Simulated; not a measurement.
# Ru_Mg in MgO (Fm-3m), charge 0, part 2 of 2

Wanted: the geometry of Ru_Mg at charge 0 in MgO (Fm-3m), and the states that it brings. We take a cell of 54 host atoms with 1 Mg taken out and 1 Ru put in.

Plane-wave PAW DFT, r2SCAN; relaxation and single points of a defect supercell.

So far: The starting structure; Geometry, r2SCAN.

## (3) Single point

Level of this step: plane-wave PAW DFT, r2SCAN; single point of a neutral defect supercell on the structure relaxed with r2SCAN; PAW set soft_1.

Defect states can disperse in a cell of this size, so the energy is taken again at a 2×2×2 shifted mesh, on the relaxed structure. This run also reports how far each state near the gap is spread, and the spin density at the nuclei.

The sampling is now a 2×2×2 shifted mesh.

The input, q0_M2.point/input.yaml:

```yaml
crystal:
  checkpoint: "../q0_M2.relax.run"
  host: checkpoint
basis:
  ecutwfc: 500
  xc_grid: 2
hamiltonian:
  xc: r2scan
  pseudopotentials: { kind: paw, paw: { folder: soft_1 } }
kpoints:
  mp_grid: { grid: [2, 2, 2], shift: [0.5, 0.5, 0.5] }
magnetization:
  spin_polarized: true
  initial_magnetization: 2
  spin_locking: { lock_magnetization: hard }
scf:
  occupations: { method: fermi_dirac, width: 0.01 }
  max_iter: 80
output:
  forces: true
  eigenvalues: true
  charged_corrections:
    epsilon: 3.24
    static_epsilon: 10.37
    defect_position: [0.666667, 0.666667, 0.333333]
  eigenstates: { localisation: true }
  populations: true
  efg: {}
checkpoint:
  read: "../q0_M2.relax.run"
  write: "../q0_M2.point.run"
  compress: false
  write_wavefunctions: false
  write_every: 100000
```

Command:

```sh
$ dft run input.yaml --threads 4 --pin off --max-ram 15073MiB --backend cpu --events-out ev --progress --plain --runs-dir out
```

Numbers of over 12 decimals in the logs are rounded to 6 here.

Output:

```text
[...]
crystal.checkpoint: the structure is that of <dir>, a `relax` run, at its step 9: its result, under r2scan at a charge of 0 e; 54 atoms read, 1 with a starting moment; crystal.structure_sha256 for this input is
Ru: output.efg is read without spin–orbit coupling, which moves field gradients at and beside such atoms by some per cent and up to a factor of two; PAW files take it under magnetization.noncollinear and magnetization.spin_orbit
[...]
Crystal: 54 atoms, lattice volume = 502.776 Å³
Basis set: ecut = 500 eV, 12675 PW (Γ), exchange–correlation on 144×144×144 points (8 copies of the dense FFT grid, shifted against one another)
Bands: 274, of which v1, the nominal top of the filled ones, is band 219 counted from 1 (218 counted from 0)
Symmetry: 1 space group operations
[...]
k-points: 4 of 8 (time reversal used)
[...]
Stability of the state it starts from, as read at its close in the collinear treatment: not read, because the mixer in use, unlike msr1, does not test its closes by its own steps (another_mixer); its run was given moments
Starting moments: Σ|m| = 2 μB on 1 of 54 sites; this step starts from the density that it was given
[...]
SCF iter  14: F=-71412.045840 eV  HF=-71412.045840 eV  |F-HF|=3.45e-9  |Δ(HF+E_count)|=   5.83e-8  Δρ=2.73e-6 (↑1.91e-6 ↓2.73e-6)  dr2=3.72e-8  dr2_τ=4.25e-10  dr2_m=2.15e-9  M=2.000 μB ∫|m|=2.122 μB  ethr=1.77e-11  ⟨swp⟩=4.5  Hψ=7753  notcnv=0
SCF 1 converged in 14 iterations: F = -71412.045840 eV  dr2 = 3.72e-8
[...]
this state was not tested for a lower state beside it, because the mixer in use, unlike msr1, does not test its closes by its own steps (another_mixer; see scf.mixing.algorithm and scf.lower_state_search)
SCF converged after 14 iterations
Magnetization: 2.0000 μB (220.0000 up, 218.0000 down)
Absolute magnetization: 2.1214 μB (∫|ρ↑−ρ↓|, with the PAW one-centre terms)
[...]
Per-site moments (μB) at R_I (Å): [(0.000186004, 0.856699), (0.000920572, 0.859917), (-1.9430916658108694e-5, 0.865312), [... 51 left out ...]
Free energy (F): -71412.045840 eV
[...]
Internal energy: -71412.045840 eV  (E = F + TS)
E sigma→0 (E₀):  -71412.045840 eV
Fermi energy:    11.642226 (↑ 12.254259, ↓ 11.209509) eV
[...]
--- Forces (eV/Å), atoms counted from 1 ---
  atom   1  Mg    -0.00454556     0.00106908    -0.01060990
  atom   2  O     -0.01073179    -0.00370441     0.00185672
  [... 18 atoms left out ...]
  atom  21  Mg    -0.00608386     0.01040831     0.00093990
  [... 6 atoms left out ...]
  atom  28  O     -0.02912804    -0.00651012    -0.04846691
  [... 3 atoms left out ...]
  atom  32  O      0.00800344     0.02547539     0.00593232
  [... 1 atom left out ...]
  atom  34  O      0.02804200    -0.00158463     0.02294431
  [... 4 atoms left out ...]
  atom  39  Mg    -0.00643132     0.00601480    -0.00612762
  [... 4 atoms left out ...]
  atom  44  O     -0.02685712     0.00209859    -0.02344745
  [... 1 atom left out ...]
  atom  46  O     -0.00906749    -0.02419942    -0.00667801
  [... 2 atoms left out ...]
  atom  49  Mg    -0.00236289     0.00519462    -0.00382759
  atom  50  O      0.02921312     0.00795888     0.04749645
  atom  51  Ru    -0.00156291     0.00020421     0.00053026
  [... 3 atoms left out ...]
  max |Σ_I F_I| component: 2.55e-2 eV/Å
--- PAW observables at the nuclei: V_zz in 10²¹ V/m², potentials from the cell's mean, atoms counted from 1 ---
  [... 40 lines on atoms farther from the defect left out ...]
  atom  21  Mg V_zz =    +0.353532   η = 0.6562   by run symmetry: allowed
            electrostatic potential = -1106.030233 V   contact ρ = 7811.480823 e/Å³   contact ρ_s (e/Å³): all electrons -0.011688, valence -0.011496
  [... 12 lines on atoms farther from the defect left out ...]
  atom  28  O  V_zz =    +4.249406   η = 0.6760   by run symmetry: allowed
[...]
atom  32  O  V_zz =    -1.171217   η = 0.0608   by run symmetry: allowed
[...]
atom  34  O  V_zz =    +4.444727   η = 0.0506   by run symmetry: allowed
[...]
atom  39  Mg V_zz =    +0.216679   η = 0.1950   by run symmetry: allowed
[...]
atom  44  O  V_zz =    +4.443909   η = 0.0506   by run symmetry: allowed
[...]
atom  46  O  V_zz =    -1.171136   η = 0.0617   by run symmetry: allowed
[...]
atom  49  Mg V_zz =    +0.370975   η = 0.5745   by run symmetry: allowed
[...]
atom  50  O  V_zz =    +4.249695   η = 0.6763   by run symmetry: allowed
[...]
atom  51  Ru V_zz =   +17.057994   η = 0.7459   by run symmetry: allowed
[...]
--- Band table (eV; the first three rows and the last of 8) ---
[...]
[... further k-points left out ...]
--- Löwdin populations: 54 sites ---
  site symbol       q [e]    m [muB]
     0     Mg      8.4329     0.0003
     1      O      7.4243     0.0009
  [... 18 atoms left out ...]
    20     Mg      8.4307    -0.0006
  [... 6 atoms left out ...]
    27      O      7.2574     0.0414
  [... 3 atoms left out ...]
    31      O      7.3524     0.1121
  [... 1 atom left out ...]
    33      O      7.2999    -0.0020
  [... 4 atoms left out ...]
    38     Mg      8.4307     0.0001
  [... 4 atoms left out ...]
    43      O      7.2999    -0.0020
  [... 1 atom left out ...]
    45      O      7.3524     0.1120
  [... 2 atoms left out ...]
    48     Mg      8.4306    -0.0006
    49      O      7.2574     0.0414
    50     Ru     15.3532     1.6804
  [... 3 atoms left out ...]
  spilling = 0.008353 (of n_electrons = 438.000000)
```

The job ended after 3.1 min (4 threads of Arm Neoverse V2, shared host; peak memory 4 GiB).

Reading the cycles: dr2 is the Hartree energy of the density residual (eV), the measure of convergence; HF is the Harris–Foulkes estimate of the energy, which meets the free energy F at convergence.

Under r2SCAN at a 2×2×2 shifted mesh the largest force component on this structure is 0.05 eV/Å.

From eigenstates.tsv, first k-point; energies on the run's zero. The participation number counts the atoms that a state is spread over, of 54; bands count from 0.

```
spin  band  energy (eV)  occupation  participation  largest share on  share
down   212        7.667        1.00           27.1               O48   0.05
down   213        7.688        1.00           25.9                O2   0.06
down   214        7.981        1.00           29.3               O48   0.04
down   215        7.985        1.00           29.0                O2   0.05
down   216       10.646        1.00            1.8              Ru51   0.75
down   217       10.723        1.00            1.8              Ru51   0.73
down   218       11.641        0.00            1.7              Ru51   0.75
down   219       13.610        0.00            2.4              Ru51   0.63
down   220       14.189        0.00           28.4              Ru51   0.14
down   221       14.202        0.00            2.5              Ru51   0.62
down   222       16.090        0.00           52.4               O28   0.03
  up   214        7.955        1.00           28.8                O2   0.05
  up   215        7.969        1.00           28.3                O2   0.05
  up   216        9.250        1.00            2.1              Ru51   0.67
  up   217        9.996        1.00            1.9              Ru51   0.71
  up   218       10.134        1.00            1.8              Ru51   0.73
  up   219       11.643        1.00            2.4              Ru51   0.62
  up   220       12.934        0.00            2.3              Ru51   0.64
  up   221       14.124        0.00           52.7              Ru51   0.03
  up   222       16.034        0.00           50.7              Ru51   0.04
  up   223       16.643        0.00           48.0              Ru51   0.05
  up   224       16.818        0.00           44.5               O28   0.05
```

Under r2SCAN at the first k-point of a 2×2×2 shifted mesh, the highest filled state is spin up, spread over 2 of 54 atoms, and the lowest empty one, 0.00 eV below it, is spin down, spread over 2 of 54 atoms.

Valence electrons by atom (Löwdin), nearest atoms first, with the excess over far atoms of the same element, which can also hold differences between inequivalent host sites (the log counts sites from 0):

```
atom  distance from the centre (Å)  electrons  excess
Ru51                          0.01     15.353       -
 O50                          2.10      7.257  -0.167
 O28                          2.10      7.257  -0.167
 O34                          2.18      7.300  -0.125
 O44                          2.18      7.300  -0.125
 O32                          2.29      7.352  -0.072
 O46                          2.30      7.352  -0.072
Mg39                          2.97      8.431  -0.004
```

The largest moments in the atoms' spheres: Ru51 1.29, O32 0.10, O46 0.10, O28 0.04, O50 0.04, O44 0.00 μB.

Isotropic hyperfine couplings from the contact spin densities (Fermi contact term with core polarisation, no dipolar part), the largest:

| atom | isotope | distance from the centre (Å) | contact spin density (e/Å³) | A (MHz) |
| --- | --- | --- | --- | --- |
| Ru51 | 101Ru | 0.01 | -4.49 | 76.7 |
| O32 | 17O | 2.29 | 1.13 | -50.6 |
| O46 | 17O | 2.30 | 1.13 | -50.6 |
| O50 | 17O | 2.10 | 0.148 | -6.7 |
| O28 | 17O | 2.10 | 0.148 | -6.7 |
| O34 | 17O | 2.18 | 0.115 | -5.1 |
| O44 | 17O | 2.18 | 0.115 | -5.1 |
| Mg11 | 25Mg | 4.27 | 0.153 | -3.1 |
| Mg19 | 25Mg | 4.26 | 0.152 | -3.1 |
| O24 | 17O | 4.68 | 0.0278 | -1.2 |

From the caveats of place-levels on the r2SCAN run of this state at a 2×2×2 shifted mesh, each cut to its opening words:

- charge 0 (2 μB): its alignment with the host at atomic sites is doubtful: the cell is too small to show whether the defect's potential has decayed: take a larger one
- charge 0 (2 μB): its moments are held at its close (magnetization.spin_locking), by a field of 0.001 eV a Bohr magneton, and its energy and levels are of the state that this [...]
- charge 0 (2 μB): flagged: stability check not made

## (4) What came out

* charge: 0
* total moment: 2.00 μB, locked in the input
* energy over the lowest state of this charge, uncorrected: 1.46 eV
* energy gained in the first finished relaxation of this state as set up: 1.32 eV, from the randomly displaced start
* largest displacement from the ideal sites: 0.19 Å
* neighbours of Ru51: O 2.10, O 2.10, O 2.18, O 2.18, O 2.30, O 2.30 Å
* move of Ru51 off its site: 0.00 Å
* highest filled state at the first k-point: spin up, spread over 2 of 54 atoms
* lowest empty state at the first k-point: 0.00 eV below it, spin down, spread over 2 of 54 atoms
* largest moment in an atom's sphere: 1.29 μB on Ru51
* largest contact hyperfine coupling: 77 MHz (101Ru, Ru51)

In words: At charge 0 the cell relaxes by 1.32 eV from its start (a figure that depends in part on that start) in its first finished relaxation; after the last one (r2SCAN) atoms stand up to 0.19 Å from the ideal sites; at the first k-point the highest filled state is spread over 2 of 54 atoms and the lowest empty one lies 0.00 eV below it. place-levels (r2SCAN) holds charge 0 at 0 μB (lowest), 2 μB (1.46 eV over the lowest) and 4 μB (2.27 eV over the lowest), and puts (+1/0) at 2.33 eV and (0/−1) at 5.22 eV above the valence top, with a gap of 5.68 eV. Another run of this charge, with another spin or start, lies 1.46 eV lower under r2SCAN at a 2×2×2 shifted mesh, so this is not the ground state. The energy fell by 1.318 eV from the randomly displaced start; against the sites as typed, O32 ends farthest off, by 0.19 Å, once the mean shift is taken out. Limits: the images are only 8.9 Å apart; r2SCAN makes the gap too small and tends to spread out bound carriers; spin–orbit coupling, which can matter with heavy atoms, is left out.

[Logs are printed without paths, hosts, clocks, repeated set-up lines and the standing remarks that a program may print on its own settings, such as how far it seeks lower states.]

[Hosts, paths, dates, database ids (printed as entryN), source tags and the programs' standing remarks are cut or masked in the printed files.]

[A defect's name tells the site on which it was built; relaxed atoms can leave that site.]

[For some hosts the program warned that the k-mesh of the response run may be too coarse for force constants and the static dielectric constant; such warnings are not shown here.]
